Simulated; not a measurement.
## V_F-V_Mg (+1) in a 72-atom cell of MgF2 (P4_2/mnm)

Aim: the structure, spin and electronic states of V_F-V_Mg in MgF2 (P4_2/mnm) with charge +1. The model is a cell of 72 host atoms with 1 F and 1 Mg taken out.

Program: an electronic-structure code. Level of theory: plane-wave PAW DFT, PBEsol; relaxation and single points of a defect supercell at fixed charge in a uniform background. Results are calculated unless marked as measured.

**1. Starting point**

The cell holds 70 atoms: 23 Mg and 47 F. Cell: a = 9.279 Å, b = 9.279 Å, c = 9.191 Å, α = 90.0°, β = 90.0°, γ = 90.0°. It derives from MgF2 (space group P4_2/mnm). Nearest the centre at fractional (0.326, 0.674, 0.500): F31 at 2.24 Å, F26 at 2.24 Å, F27 at 2.24 Å, F33 at 2.24 Å, Mg60 at 2.75 Å, Mg66 at 2.75 Å, F28 at 2.99 Å, F32 at 3.22 Å. The cell carries charge +1.

Structure file:

```xyz
70
Lattice="9.2787 0.0000 0.0000 0.0000 9.2787 0.0000 0.0000 0.0000 9.1909" Properties=species:S:1:pos:R:3 pbc="T T T"
Mg    2.3197    2.3197    1.5318
Mg    0.0000    0.0000    0.0000
F     3.2315    3.2315    0.0000
F     3.7276    0.9118    1.5318
F     1.4079    1.4079    0.0000
F     0.9118    3.7276    1.5318
Mg    2.3197    2.3197    4.5955
Mg    0.0000    0.0000    3.0636
F     3.2315    3.2315    3.0636
F     3.7276    0.9118    4.5955
F     1.4079    1.4079    3.0636
F     0.9118    3.7276    4.5955
Mg    2.3197    2.3197    7.6591
Mg    0.0000    0.0000    6.1273
F     3.2315    3.2315    6.1273
F     3.7276    0.9118    7.6591
F     1.4079    1.4079    6.1273
F     0.9118    3.7276    7.6591
Mg    2.3197    6.9591    1.5318
Mg    0.0000    4.6394    0.0000
F     3.2315    7.8709    0.0000
F     3.7276    5.5512    1.5318
F     1.4079    6.0472    0.0000
F     0.9118    8.3669    1.5318
Mg    0.0000    4.6394    3.0636
F     3.2315    7.8709    3.0636
F     1.4079    6.0472    3.0636
F     0.9118    8.3669    4.5955
Mg    2.3197    6.9591    7.6591
Mg    0.0000    4.6394    6.1273
F     3.2315    7.8709    6.1273
F     3.7276    5.5512    7.6591
F     1.4079    6.0472    6.1273
F     0.9118    8.3669    7.6591
Mg    6.9591    2.3197    1.5318
Mg    4.6394    0.0000    0.0000
F     7.8709    3.2315    0.0000
F     8.3669    0.9118    1.5318
F     6.0472    1.4079    0.0000
F     5.5512    3.7276    1.5318
Mg    6.9591    2.3197    4.5955
Mg    4.6394    0.0000    3.0636
F     7.8709    3.2315    3.0636
F     8.3669    0.9118    4.5955
F     6.0472    1.4079    3.0636
F     5.5512    3.7276    4.5955
Mg    6.9591    2.3197    7.6591
Mg    4.6394    0.0000    6.1273
F     7.8709    3.2315    6.1273
F     8.3669    0.9118    7.6591
F     6.0472    1.4079    6.1273
F     5.5512    3.7276    7.6591
Mg    6.9591    6.9591    1.5318
Mg    4.6394    4.6394    0.0000
F     7.8709    7.8709    0.0000
F     8.3669    5.5512    1.5318
F     6.0472    6.0472    0.0000
F     5.5512    8.3669    1.5318
Mg    6.9591    6.9591    4.5955
Mg    4.6394    4.6394    3.0636
F     7.8709    7.8709    3.0636
F     8.3669    5.5512    4.5955
F     6.0472    6.0472    3.0636
F     5.5512    8.3669    4.5955
Mg    6.9591    6.9591    7.6591
Mg    4.6394    4.6394    6.1273
F     7.8709    7.8709    6.1273
F     8.3669    5.5512    7.6591
F     6.0472    6.0472    6.1273
F     5.5512    8.3669    7.6591
```

Known beforehand: the electronic dielectric constant, (2.03, 2.03, 2.06), and the static one, (5.73, 5.73, 4.84), from a response run on this crystal (DFPT, PBEsol) at that run's own cell.

The cell's shortest repeat is 9.2 Å.

The total moment is held at 2 μB.

**2. Relaxing the atoms, PBEsol**

Each atom starts 0.05 Å or so off its site in a random direction: a symmetric start keeps its symmetry, and would miss off-centre moves and Jahn–Teller distortions. Forces are taken at one point at (¼, ¼, ¼). The cell holds 1 electron fewer than the neutral one, with a uniform background that keeps it neutral on the whole. The moment is locked at 2 μB to get this spin state; other moments, where tried, are runs of their own.

A first try with fixed occupations did not converge (100 cycles in all, 84 s). This run has a Fermi–Dirac width of 0.01 eV.

File qp1_M2.relax_smeared/input.yaml:

```yaml
crystal:
  lattice:
    - [4.63936861, 0.0, 0.0]
    - [0.0, 4.63936861, 0.0]
    - [0.0, 0.0, 3.06364118]
  atoms:
    - { symbol: Mg, position: [0.5, 0.5, 0.5] }
    - { symbol: Mg, position: [0.0, 0.0, 0.0] }
    - { symbol: F, position: [0.69653738, 0.69653738, 0.0] }
    - { symbol: F, position: [0.80346262, 0.19653738, 0.5] }
    - { symbol: F, position: [0.30346262, 0.30346262, 0.0] }
    - { symbol: F, position: [0.19653738, 0.80346262, 0.5] }
  supercell: [2, 2, 3]
  defects: [{ vacancy: 27 }, { vacancy: 24 }]
total_charge: 1
basis:
  ecutwfc: 420
  xc_grid: 2
hamiltonian:
  xc: pbesol
  pseudopotentials: { kind: paw, paw: { folder: soft_1 }, xc_functional: pbe }
kpoints:
  mp_grid: { grid: [1, 1, 1], shift: [0.25, 0.25, 0.25] }
magnetization:
  spin_polarized: true
  initial_magnetization: 2
  spin_locking: { lock_magnetization: hard }
scf:
  occupations: { method: fermi_dirac, width: 0.01 }
  max_iter: 100
output:
  forces: true
  charged_corrections:
    epsilon: [2.03, 2.03, 2.06]
    static_epsilon: [5.73, 5.73, 4.84]
    defect_position: [0.325866, 0.674134, 0.5]
relax:
  f_tol: 0.02
  max_steps: 80
  random_displacement: { amplitude: 0.05, seed: 3142 }
checkpoint:
  write: "../qp1_M2.relax_smeared.run"
  compress: false
  write_wavefunctions: true
  write_every: 100000
```

Run with:

```console
> dft run input.yaml --threads 8 --pin off --max-ram 15073MiB --backend cpu --events-out ev --progress --plain --runs-dir out
```

Numbers of over 12 decimals in the logs are rounded to 6 here.

The program printed:

```text
[... repeated set-up lines and file paths are left out, and long positions are rounded to six places ...]
Engine: dft, aarch64-unknown-linux-gnu
Pseudopotentials: kind: paw
Pseudopotential: Mg, paw, valence charge 10, recommended cutoff 420 eV (normal), soft_1/Mg.paw
Pseudopotential: F, paw, valence charge 7, recommended cutoff 420 eV (normal), soft_1/F.paw
Functional definition: PBEsol
  exchange = pbesol_x
  correlation = pbesol_c
Crystal: 70 atoms, lattice volume = 791.292 Å³
Basis set: ecut = 420 eV, 15483 PW (Γ), exchange–correlation on 128×128×128 points (8 copies of the dense FFT grid, shifted against one another)
Bands: 350, of which v1, the nominal top of the filled ones, is band 279 counted from 1 (278 counted from 0)
Symmetry: 1 space group operations
k-points: 1
Non-local potential: Mg, projectors of the file, l = 0: 3, l = 1: 2, l = 2: 1
Non-local potential: F, projectors of the file, l = 0: 2, l = 1: 2, l = 2: 1
PAW form: soft (Blöchl's): semilocal exchange-correlation on the pseudo side does not see the compensation charge
PAW frozen core: Mg, regenerated for the run's functional, and the local potential with it (the file was generated under x = pbe(κ = 0.804, μ = 0.219515), c = pbe(β = 0.066725))
PAW frozen core: F, regenerated for the run's functional, and the local potential with it (the file was generated under x = pbe(κ = 0.804, μ = 0.219515), c = pbe(β = 0.066725))
PAW one-centre angular grid: Mg, 110 points (default); XC on 64 Gauss nodes
PAW one-centre angular grid: F, 110 points (default); XC on 64 Gauss nodes
Initial density: superposition of atomic densities (chi_scale 0.1, normalization cell, long waves kept (reshape's long-wave potential 0.51 eV rms))
Starting moments: Σ|m| = 2 μB on 70 of 70 sites
Initial wavefunctions: pseudopotential atomic-orbital guess
Functional: x = pbesol(κ = 0.804, μ = 0.123457), c = pbesol(β = 0.046)
SCF iter   1: F=—  HF=-81737.026342 eV  |F-HF|=—  |Δ(HF+E_count)|=         —  Δρ=7.23e-2 (↑5.53e-2 ↓7.23e-2)  dr2=9.29e1  dr2_m=2.89e0  M=2.000 μB ∫|m|=2.149 μB  β_m=0.30  ethr=3.10e-3  ⟨swp⟩=6.0  Hψ=2708  notcnv=0  defer=40
preconditioner: auto → Resta (q_TF=auto, 2.574 Å⁻¹)  ε∞=3.0  [insulator: Δε(μ)=0.209 eV  Ē_g=17.958 eV  σ=0.010 eV  W_gap=1.00  n_scr=250 (ndim 8)  ℏωp=25.5 eV  f_vac=0.020  D(μ)=0.01/eV (n_scr^D=0)  ε∞_Penn≈3.0]
spin=Collinear: Resta preconditioning applied to the charge; magnetization (m = ρ↑ − ρ↓) channel mixes plain (no charge-response kernel on spin).
SCF iter   2: F=—  HF=-81720.143466 eV  |F-HF|=—  |Δ(HF+E_count)|=    1.69e1  Δρ=5.02e-2 (↑3.42e-2 ↓5.02e-2)  dr2=4.41e1  dr2_m=1.88e0  M=2.000 μB ∫|m|=2.158 μB  β_m=0.39  ethr=3.10e-3  ⟨swp⟩=2.0  Hψ=1330  notcnv=0  defer=130
SCF iter   3: F=—  HF=-81713.623674 eV  |F-HF|=—  |Δ(HF+E_count)|=    6.52e0  Δρ=4.22e-2 (↑2.16e-2 ↓4.22e-2)  dr2=2.77e1  dr2_m=2.10e0  M=2.000 μB ∫|m|=2.164 μB  β_m=0.47  ethr=3.10e-3  ⟨swp⟩=2.0  Hψ=1183  notcnv=0  defer=130
SCF iter   4: F=—  HF=-81713.474504 eV  |F-HF|=—  |Δ(HF+E_count)|=   1.49e-1  Δρ=5.66e-2 (↑1.52e-2 ↓5.66e-2)  dr2=3.81e1  dr2_m=4.20e0  M=2.000 μB ∫|m|=2.219 μB  β_m=0.40  ethr=3.10e-3  ⟨swp⟩=2.0  Hψ=1192  notcnv=0  defer=130
SCF iter   5: F=—  HF=-81709.414900 eV  |F-HF|=—  |Δ(HF+E_count)|=    4.06e0  Δρ=4.03e-2 (↑6.00e-3 ↓4.03e-2)  dr2=1.86e1  dr2_m=2.76e0  M=2.000 μB ∫|m|=2.213 μB  β_m=0.44  ethr=3.10e-3  ⟨swp⟩=2.5  Hψ=1193  notcnv=0  defer=127
SCF iter   6: F=—  HF=-81709.460472 eV  |F-HF|=—  |Δ(HF+E_count)|=   4.56e-2  Δρ=3.55e-2 (↑6.76e-3 ↓3.55e-2)  dr2=1.48e1  dr2_m=1.96e0  M=2.000 μB ∫|m|=2.211 μB  β_m=0.39  ethr=3.10e-3  ⟨swp⟩=2.0  Hψ=1194  notcnv=0  defer=127
SCF iter   7: F=—  HF=-81709.448092 eV  |F-HF|=—  |Δ(HF+E_count)|=   1.24e-2  Δρ=4.53e-2 (↑4.85e-3 ↓4.53e-2)  dr2=2.33e1  dr2_m=3.28e0  M=2.000 μB ∫|m|=2.255 μB  β_m=0.27  ethr=2.66e-3  ⟨swp⟩=3.0  Hψ=777  notcnv=0  defer=127
SCF iter   8: F=—  HF=-81709.146352 eV  |F-HF|=—  |Δ(HF+E_count)|=   3.02e-1  Δρ=3.90e-2 (↑3.74e-3 ↓3.90e-2)  dr2=1.60e1  dr2_m=2.53e0  M=2.000 μB ∫|m|=2.221 μB  β_m=0.33  ethr=2.66e-3  ⟨swp⟩=2.0  Hψ=586  notcnv=0  defer=127
SCF iter   9: F=—  HF=-81709.216243 eV  |F-HF|=—  |Δ(HF+E_count)|=   6.99e-2  Δρ=4.45e-2 (↑2.99e-3 ↓4.45e-2)  dr2=2.21e1  dr2_m=3.29e0  M=2.000 μB ∫|m|=2.261 μB  β_m=0.38  ethr=2.66e-3  ⟨swp⟩=2.0  Hψ=815  notcnv=0  defer=127
SCF iter  10: F=—  HF=-81708.641045 eV  |F-HF|=—  |Δ(HF+E_count)|=   5.75e-1  Δρ=2.22e-2 (↑1.79e-3 ↓2.22e-2)  dr2=5.61e0  dr2_m=8.85e-1  M=2.000 μB ∫|m|=2.201 μB  β_m=0.43  ethr=2.66e-3  ⟨swp⟩=2.5  Hψ=581  notcnv=0  defer=127
SCF iter  11: F=—  HF=-81708.523444 eV  |F-HF|=—  |Δ(HF+E_count)|=   1.18e-1  Δρ=3.33e-2 (↑2.76e-3 ↓3.33e-2)  dr2=1.26e1  dr2_m=1.94e0  M=2.000 μB ∫|m|=2.213 μB  β_m=0.34  ethr=1.01e-3  ⟨swp⟩=2.5  Hψ=711  notcnv=0  defer=127
SCF iter  12: F=—  HF=-81708.225706 eV  |F-HF|=—  |Δ(HF+E_count)|=   2.98e-1  Δρ=1.27e-2 (↑1.43e-3 ↓1.27e-2)  dr2=1.25e0  dr2_m=2.81e-1  M=2.000 μB ∫|m|=2.126 μB  β_m=0.36  ethr=1.01e-3  ⟨swp⟩=2.5  Hψ=706  notcnv=0  defer=127
SCF iter  13: F=—  HF=-81708.194698 eV  |F-HF|=—  |Δ(HF+E_count)|=   3.10e-2  Δρ=8.79e-3 (↑1.05e-3 ↓8.79e-3)  dr2=6.59e-1  dr2_m=1.45e-1  M=2.000 μB ∫|m|=2.118 μB  β_m=0.34  ethr=2.24e-4  ⟨swp⟩=2.0  Hψ=583  notcnv=0  defer=127
SCF iter  14: F=—  HF=-81708.223379 eV  |F-HF|=—  |Δ(HF+E_count)|=   2.87e-2  Δρ=1.42e-2 (↑6.39e-4 ↓1.42e-2)  dr2=1.62e0  dr2_m=3.61e-1  M=2.000 μB ∫|m|=2.133 μB  β_m=0.38  ethr=1.18e-4  ⟨swp⟩=3.0  Hψ=742  notcnv=0  defer=127  recentre
SCF iter  15: F=—  HF=-81708.207097 eV  |F-HF|=—  |Δ(HF+E_count)|=   1.63e-2  Δρ=9.26e-3 (↑5.93e-4 ↓9.26e-3)  dr2=7.28e-1  dr2_m=1.48e-1  M=2.000 μB ∫|m|=2.120 μB  β_m=0.30  ethr=1.18e-4  ⟨swp⟩=2.0  Hψ=820  notcnv=0  defer=127
SCF iter  16: F=—  HF=-81708.194235 eV  |F-HF|=—  |Δ(HF+E_count)|=   1.29e-2  Δρ=7.43e-3 (↑6.08e-4 ↓7.43e-3)  dr2=4.53e-1  dr2_m=9.66e-2  M=2.000 μB ∫|m|=2.118 μB  β_m=0.27  ethr=1.18e-4  ⟨swp⟩=3.0  Hψ=595  notcnv=0  defer=127
SCF iter  17: F=—  HF=-81708.184046 eV  |F-HF|=—  |Δ(HF+E_count)|=   1.02e-2  Δρ=5.63e-3 (↑3.82e-4 ↓5.63e-3)  dr2=2.47e-1  dr2_m=5.60e-2  M=2.000 μB ∫|m|=2.115 μB  β_m=0.25  ethr=8.11e-5  ⟨swp⟩=2.0  Hψ=588  notcnv=0  defer=127
SCF iter  18: F=—  HF=-81708.184428 eV  |F-HF|=—  |Δ(HF+E_count)|=   3.83e-4  Δρ=5.11e-3 (↑3.47e-4 ↓5.11e-3)  dr2=2.84e-1  dr2_m=4.55e-2  M=2.000 μB ∫|m|=2.113 μB  β_m=0.22  ethr=4.42e-5  ⟨swp⟩=2.5  Hψ=588  notcnv=0  defer=127
SCF iter  19: F=—  HF=-81708.181298 eV  |F-HF|=—  |Δ(HF+E_count)|=   3.13e-3  Δρ=3.64e-3 (↑2.72e-4 ↓3.64e-3)  dr2=1.20e-1  dr2_m=2.34e-2  M=2.000 μB ∫|m|=2.112 μB  β_m=0.17  ethr=4.42e-5  ⟨swp⟩=2.0  Hψ=586  notcnv=0  defer=127
[...]
SCF iter   5: F=—  HF=-81709.561760 eV  |F-HF|=—  |Δ(HF+E_count)|=   3.95e-4  Δρ=5.12e-4 (↑2.44e-4 ↓5.12e-4)  dr2=1.52e-3  dr2_m=4.75e-4  M=2.000 μB ∫|m|=2.128 μB  β_m=0.09  ethr=2.51e-6  ⟨swp⟩=1.0  Hψ=568  notcnv=0  defer=132
SCF iter   6: F=—  HF=-81709.561807 eV  |F-HF|=—  |Δ(HF+E_count)|=   4.76e-5  Δρ=4.76e-4 (↑1.78e-4 ↓4.76e-4)  dr2=1.61e-3  dr2_m=4.11e-4  M=2.000 μB ∫|m|=2.127 μB  β_m=0.13  ethr=2.72e-7  ⟨swp⟩=1.0  Hψ=568  notcnv=0  defer=132
SCF iter   7: F=—  HF=-81709.561824 eV  |F-HF|=—  |Δ(HF+E_count)|=   1.62e-5  Δρ=2.80e-4 (↑7.73e-5 ↓2.80e-4)  dr2=6.65e-4  dr2_m=1.38e-4  M=2.000 μB ∫|m|=2.128 μB  β_m=0.14  ethr=2.72e-7  ⟨swp⟩=2.0  Hψ=571  notcnv=0  defer=132
SCF iter   8: F=—  HF=-81709.561869 eV  |F-HF|=—  |Δ(HF+E_count)|=   4.52e-5  Δρ=3.08e-4 (↑4.75e-5 ↓3.08e-4)  dr2=8.33e-4  dr2_m=1.69e-4  M=2.000 μB ∫|m|=2.128 μB  β_m=0.10  ethr=1.19e-7  ⟨swp⟩=1.0  Hψ=568  notcnv=0  defer=132
SCF iter   9: F=—  HF=-81709.561855 eV  |F-HF|=—  |Δ(HF+E_count)|=   1.42e-5  Δρ=1.08e-4 (↑4.59e-5 ↓1.08e-4)  dr2=9.31e-5  dr2_m=2.13e-5  M=2.000 μB ∫|m|=2.128 μB  β_m=0.28  ethr=1.19e-7  ⟨swp⟩=1.0  Hψ=568  notcnv=0  defer=132
SCF iter  10: F=—  HF=-81709.563657 eV  |F-HF|=—  |Δ(HF+E_count)|=   1.80e-3  Δρ=1.10e-4 (↑1.96e-5 ↓1.10e-4)  dr2=1.07e-4  dr2_m=2.05e-5  M=2.000 μB ∫|m|=2.128 μB  β_m=0.28  ethr=1.67e-8  ⟨swp⟩=1.5  Hψ=569  notcnv=0  defer=132
SCF iter  11: F=—  HF=-81709.563656 eV  |F-HF|=—  |Δ(HF+E_count)|=   1.00e-6  Δρ=5.29e-5 (↑1.02e-5 ↓5.29e-5)  dr2=2.38e-5  dr2_m=4.84e-6  M=2.000 μB ∫|m|=2.128 μB  β_m=0.37  ethr=1.67e-8  ⟨swp⟩=1.0  Hψ=568  notcnv=0  defer=132
SCF iter  12: F=—  HF=-81709.563656 eV  |F-HF|=—  |Δ(HF+E_count)|=   2.53e-7  Δρ=2.34e-5 (↑4.13e-6 ↓2.34e-5)  dr2=4.63e-6  dr2_m=9.03e-7  M=2.000 μB ∫|m|=2.128 μB  β_m=0.33  ethr=4.26e-9  ⟨swp⟩=1.0  Hψ=568  notcnv=0  defer=132
SCF iter  13: F=—  HF=-81709.563656 eV  |F-HF|=—  |Δ(HF+E_count)|=   2.26e-7  Δρ=4.27e-5 (↑2.60e-6 ↓4.27e-5)  dr2=1.40e-5  dr2_m=3.23e-6  M=2.000 μB ∫|m|=2.128 μB  β_m=0.22  ethr=8.30e-10  ⟨swp⟩=1.0  Hψ=568  notcnv=0  defer=132  recentre
SCF iter  14: F=—  HF=-81709.563656 eV  |F-HF|=—  |Δ(HF+E_count)|=   1.23e-7  Δρ=2.22e-5 (↑2.42e-6 ↓2.22e-5)  dr2=4.46e-6  dr2_m=8.48e-7  M=2.000 μB ∫|m|=2.128 μB  β_m=0.15  ethr=8.30e-10  ⟨swp⟩=1.0  Hψ=568  notcnv=0  defer=132
SCF iter  15: F=—  HF=-81709.563656 eV  |F-HF|=—  |Δ(HF+E_count)|=   1.10e-8  Δρ=7.69e-6 (↑1.28e-6 ↓7.69e-6)  dr2=4.96e-7  dr2_m=1.05e-7  M=2.000 μB ∫|m|=2.128 μB  β_m=0.12  ethr=8.00e-10  ⟨swp⟩=1.0  Hψ=568  notcnv=0  defer=132
SCF iter  16: F=-81709.563656 eV  HF=-81709.563656 eV  |F-HF|=1.54e-8  |Δ(HF+E_count)|=   1.76e-8  Δρ=1.49e-6 (↑1.09e-6 ↓1.49e-6)  dr2=2.73e-8  dr2_m=2.44e-9  M=2.000 μB ∫|m|=2.128 μB  ethr=1.79e-11  ⟨swp⟩=2.0  Hψ=1650  notcnv=0
SCF 5 converged in 16 iterations: F = -81709.563656 eV  dr2 = 2.73e-8
relax step   5: F+E_penalty+E_count = -81709.56365637 eV  Δ(F+E_penalty+E_count) = -1.784e-3 eV  max|allowed force component| = 8.788e-3 eV/Å  Δτ_max = 0.0149 Å  (16 SCF iters, accepted)
NSCF: frozen V_eff on 1 k-points
the band table was solved once a step of the walk had ended and its energy, with any forces and stress, was formed, with the checks that follow a solve (2693 applications of the Hamiltonian). They found nothing against the state; [...]
SCF converged after 16 iterations
Stability checked in part: among states of this total moment the steps that led to this state did not find it unstable. No probe was made; neither looks for a lower state of another moment (fixed_total_moment; see scf.lower_state_search)
Magnetization: 2.0000 μB (280.0000 up, 278.0000 down)
Absolute magnetization: 2.1283 μB (∫|ρ↑−ρ↓|, with the PAW one-centre terms)
Spin contamination: 0.0022 ħ² per cell (⟨S²⟩ above its minimum at these occupations)
Per-site moments (μB) at R_I (Å): [(-0.000176112, 0.816075), (-0.000163426, 0.824298), (0.00953639, 0.818780), [... 67 left out ...]
Free energy (F): -81709.563656 eV
Harris-Foulkes:  -81709.563656 eV  (|F-HF|=1.54e-8)
Internal energy: -81709.555729 eV  (E = F + TS)
E sigma→0 (E₀):  -81709.559693 eV
Entropy (-TS):   -0.007928 eV (-0.113 meV/atom)
Fermi energy:    1.748965 (↑ 5.356529, ↓ 1.748963) eV
--- Per-component energies (eV) ---
  E_band       = -9725.466465
  E_kinetic    = 10953.077060
  E_local      = -66595.329889  (includes V_loc(G=0)·N_el)
  E_nonlocal   = 8604.249266
  E_hartree    = 23556.753097
  E_xc         = -4190.207161
  E_vxc        = -5411.565371  (∫ρ·V_xc dr)
  E_paw        = -15980.989552  (= ΣΔE_a)
  E_vpaw       = -4389.442403  (= ΣTr[D̂ρ^β])
  E_aug_tail   = 0.028802  (compensation charges beyond the density's cutoff)
  E_ewald      = -38060.485990
  E_core_change = 3.348639  (= ΣΔE_core)
  E_smearing   = -0.007928  (= −TS)
  E_closure    = 0.000000  (closes the sum)
  E_deformation_potential = 12.411499  (in the stress; not in F)
  Σ components = -81709.563656   (vs F -81709.563656, Δ=0.00e0)
--- Forces (eV/Å), atoms counted from 1 ---
  atom   1  Mg    -0.00123843     0.00186506     0.00251891
  atom   2  Mg    -0.00179579     0.00121753     0.00238051
  [... 16 atoms left out ...]
  atom  19  Mg     0.00172401    -0.00240964    -0.00002168
  [... 2 atoms left out ...]
  atom  22  F     -0.00266911     0.00006202    -0.00041371
  [... 3 atoms left out ...]
  atom  26  F      0.00058063    -0.00295555     0.00336654
  atom  27  F      0.00413004    -0.00184884     0.00575005
  atom  28  F     -0.00807258     0.00585261    -0.00155564
  [... 2 atoms left out ...]
  atom  31  F      0.00053565    -0.00243470    -0.00298213
  atom  32  F     -0.00290369     0.00093610     0.00235138
  atom  33  F      0.00210252    -0.00292933    -0.00264817
  [... 26 atoms left out ...]
  atom  60  Mg     0.00297948    -0.00027127     0.00021102
  [... 5 atoms left out ...]
  atom  66  Mg     0.00205898     0.00063691     0.00291398
  [... 4 atoms left out ...]
  max |Σ_I F_I| component: 1.58e-4 eV/Å
--- Charged-cell corrections in eV (Makov–Payne, q = +1.000 e, ε = [5.730, 5.730, 4.840]) ---
  F (periodic)     = -81709.563656  (uncorrected; the corrections below are reported, never added to it)
  E_corr1          = +0.406973  (monopole, q²α_M/2ε̄L, of the cell on which ε is isotropic)
  F Makov-Payne    = -81709.156684  (F + E_corr1; no measured alignment; for a localised charge, not one spread in a band: unchecked)
  no potential alignment in this run, which stands beside a crystal: run the host's input off dft write-host-input, and read the two finished runs by dft place-levels (neither reads a slab, a wire or a sheet, whose cell leaves a vacuum)
--- Band table (eV) ---
  k-point 0 ↑: bands = ["-69.1361", "-69.1357", "-68.7363", "-68.6367", [... 342 left out ...] "17.4170", "17.4763", "17.5064", "17.5429"]
  k-point 0 ↓: bands = ["-69.1362", "-69.1358", "-68.7363", "-68.6370", [... 342 left out ...] "17.4350", "17.4867", "17.5178", "17.5570"]
--- Relaxed structure (5 steps of the walk, 5 accepted, 0 SCFs on fresh bases) ---
  F+E_penalty+E_count = -81709.56365637 eV   max|allowed force component| = 8.788e-3 eV/Å
  atoms:
    - { symbol: Mg, position: [0.248994, 0.251553, 0.166891] }
    - { symbol: Mg, position: [0.001458, -0.001964, -5.968545571752859e-6] }
    [... 16 atoms left out ...]
    - { symbol: Mg, position: [0.250545, 0.748869, 0.168371] }
    [... 2 atoms left out ...]
    - { symbol: F, position: [0.404224, 0.595359, 0.167051] }
    [... 3 atoms left out ...]
    - { symbol: F, position: [0.362895, 0.846279, 0.317898] }
    - { symbol: F, position: [0.154689, 0.635974, 0.318754] }
    - { symbol: F, position: [0.097916, 0.901715, 0.500039] }
    [... 2 atoms left out ...]
    - { symbol: F, position: [0.363507, 0.844816, 0.681195] }
    - { symbol: F, position: [0.404229, 0.595346, 0.832846] }
    - { symbol: F, position: [0.153278, 0.636726, 0.681969] }
    [... 26 atoms left out ...]
    - { symbol: Mg, position: [0.509614, 0.489871, 0.318715] }
    [... 5 atoms left out ...]
    - { symbol: Mg, position: [0.509608, 0.489790, 0.681202] }
    [... 4 atoms left out ...]
```

Run time: 2 min. Hardware: 8 threads of Arm Neoverse V2, shared host; peak memory 3.1 GiB.

The steps of the relaxation:

| step | energy less that of the first step (eV) | largest force component (eV/Å) |
| --- | --- | --- |
| 1 | 0.0000 | 1.8036 |
| 2 | -0.7704 | 0.8336 |
| 3 | -1.3666 | 0.1526 |
| 4 | -1.3813 | 0.0359 |
| 5 | -1.3831 | 0.0088 |

The atoms that moved most (Å, from the sites as typed, ahead of the random displacement, the mean shift of all atoms taken out):

| atom | dx | dy | dz | length |
| --- | --- | --- | --- | --- |
| F27 | 0.030 | -0.144 | -0.134 | 0.199 |
| F26 | 0.138 | -0.016 | -0.142 | 0.199 |
| F31 | 0.144 | -0.030 | 0.133 | 0.199 |
| F33 | 0.017 | -0.137 | 0.141 | 0.197 |
| Mg60 | 0.092 | -0.092 | -0.134 | 0.187 |
| Mg66 | 0.092 | -0.093 | 0.134 | 0.187 |
| F46 | -0.104 | 0.105 | 0.000 | 0.148 |
| F40 | 0.043 | -0.042 | -0.080 | 0.100 |

The largest force component ends at 0.0088 eV/Å, within the tolerance of 0.02 eV/Å. The energy fell by 1.38 eV, counted from the randomly displaced start.

Neighbours of the ideal centre at the end:

| atom | distance (Å) |
| --- | --- |
| F31 | 2.325 |
| F27 | 2.329 |
| F26 | 2.339 |
| F33 | 2.341 |
| Mg66 | 2.934 |
| Mg60 | 2.934 |
| F28 | 2.989 |
| Mg19 | 3.203 |
| Mg29 | 3.203 |
| F32 | 3.228 |
| F22 | 3.229 |

(Part 1 of 2 ends here.)

[Logs are printed without paths, hosts, clocks, repeated set-up lines and the standing remarks that a program may print on its own settings, such as how far it seeks lower states.]

[Hosts, paths, dates, database ids (printed as entryN), source tags and the programs' standing remarks are cut or masked in the printed files.]

[A defect's name tells the site on which it was built; relaxed atoms can leave that site.]

[For some hosts the program warned that the k-mesh of the response run may be too coarse for force constants and the static dielectric constant; such warnings are not shown here.]
